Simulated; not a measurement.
# Calculated records

**Cs2ThCl6 (P-3m1) (72 atoms): geometry optimisation**

The cell holds 72 atoms: 16 Cs, 8 Th and 48 Cl. Its edges and angles: a = 15.228 Å, b = 15.228 Å, c = 12.076 Å, α = 90.0°, β = 90.0°, γ = 120.0°. It derives from Cs2ThCl6 (P-3m1), repeated 2×2×2. Cs2ThCl6, space group P-3m1, structure from the Crystallography Open Database, 2 x 2 x 2 conventional cells; every coordinate displaced by a Gaussian of 0.01 A; then relaxed.

```yaml
method: Kohn-Sham DFT, PBE, norm-conserving pseudopotentials, plane waves
program: unnamed code
settings_of_one_run: cutoff 950 eV, 1×1×1 k-mesh, fixed occupations, threads 8, repeats 1×1×1, PAW set nc
cost: 3 runs, 5.4 min in all on 8 threads of Arm Neoverse V1, shared host (the runs of this entry)
notes: One k-point samples the zone, so gaps and level spacings can miss the band edges. Only the Γ point is sampled, in a cell whose shortest periodic width is 12 Å. The levels lack spin–orbit coupling, which is large for the heavy elements here.
energy_change_in_the_relaxation: -54.91 meV/atom
r_m_s_displacement: 0.114 Å
largest_displacement: 0.15 Å
free_energy_per_atom: -965.4991 eV/atom
density: 3.892 g/cm³
pressure: 1.026 GPa
r_m_s_force_component: 0.00152 eV/Å
spacing_of_highest_filled_and_lowest_empty_level: 4.723 eV
wall_time_of_the_3_dft_runs: 5.4 min
```

Relaxation lowers the energy by 54.9 meV/atom and moves atoms by 0.11 Å r.m.s.; the r.m.s. force component goes from 0.57 to 0.0015 eV/Å. By the final cutoffs no bond was broken or made. From the first step to the last the energy fell by 3.953 eV, and the largest move was 0.15 Å (Cl43, with 2 other atoms within 2 % of it).

[Logs are printed without paths, hosts, clocks, repeated set-up lines and the standing remarks that a program may print on its own settings, such as how far it seeks lower states.]

[Hosts, paths, dates, database ids (printed as entryN), source tags and the programs' standing remarks are cut or masked in the printed files.]
